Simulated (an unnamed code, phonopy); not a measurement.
## Rhodium: free energy at 0 K against volume, fitted and tested on a withheld row

The database entry behind the starting cell differs from later determinations by our own check (an axis about 0.2 % short against later determinations), so it need not match the best structure at ambient conditions.

System: Rhodium, 1 Rh in the cell, space group Fm-3m. From the study “Grüneisen parameters and expansion of Rh (Rhodium, Fm-3m)”.

Method: DFT PBEsol, scalar-relativistic, plane waves, PAW (unnamed code). Settings shared by all rows: cutoff 420 eV. The q-mesh is coarse, and the expansion can converge slowly with it.

Computed values, one withheld:

| volume (Å³/atom) | free energy at 0 K (meV/atom) |
| --- | --- |
| 13.093 | 15.03 |
| 13.296 | 4.73 |
| 13.498 | 0.61 |
| 13.701 | ? |
| 13.903 | 8.82 |
| 14.173 | 24.96 |

What free energy at 0 K should the row at volume = 13.701 Å³/atom hold? Fit a suitable law to the other rows.

**Law.** Energy against volume follows the Birch–Murnaghan form, which is a polynomial in the Eulerian strain: second order (which fixes B′ at 4), a parabola in t = (V/13.701)^(−2/3) − 1. In symbols, E = c0 + c1 t + c2 t², with free energy at 0 K in meV/atom.

**Fit.** Least squares on 5 rows gives c0 = 2.0991, c1 = -417.688 and c2 = 27248.7.

| volume (Å³/atom) | t | computed | fit | computed − fit |
| --- | --- | --- | --- | --- |
| 13.093 | 0.030723 | 15.03 | 14.987 | 0.043 |
| 13.296 | 0.020205 | 4.73 | 4.784 | -0.054 |
| 13.498 | 0.010001 | 0.61 | 0.647 | -0.037 |
| 13.903 | -0.0097098 | 8.82 | 8.724 | 0.096 |
| 14.173 | -0.022327 | 24.96 | 25.008 | -0.048 |

The slope vanishes at t = 0.007664, so the minimum lies at V = 13.701 × (1 + t)^(−3/2) = 13.54 Å³/atom. There B = V d²E/dV² = (4/9)(1 + t)² (d²E/dt²) / V = 291 GPa.

**Prediction.** At volume = 13.701 Å³/atom, t = 0, so the law predicts 2.099 meV/atom. The computed value is 2.14 meV/atom, 0.041 above the prediction. The row lies between fitted rows, so this is an interpolation. The miss is smaller than the rms residual of the fit, 0.060.

Wall times in the study that this comes from, which may hold more runs than are used here (unnamed code, PBEsol, Rh, 1 atom, cutoff 420 eV), all on 4 threads of Arm Neoverse V1, shared host:

| run | k-mesh | q-mesh | runs | wall time |
| --- | --- | --- | --- | --- |
| SCF | 8×8×8 | – | 1 | 0.34 s |
| cell relaxation | 18×18×18 | – | 1 | 3.4 s |
| cell relaxation | 20×20×20 | – | 1 | 3.2 s |
| DFPT phonons | 20×20×20 | 4×4×4 | 6 | 2.4 to 2.6 min each |
| SCF | 20×20×20 | – | 5 | 0.87 to 1.1 s each |

[Hosts, paths, dates, database ids (printed as entryN), source tags and the programs' standing remarks are cut or masked in the printed files.]

[A step with changed settings may run another functional than the one named; its input shows which.]
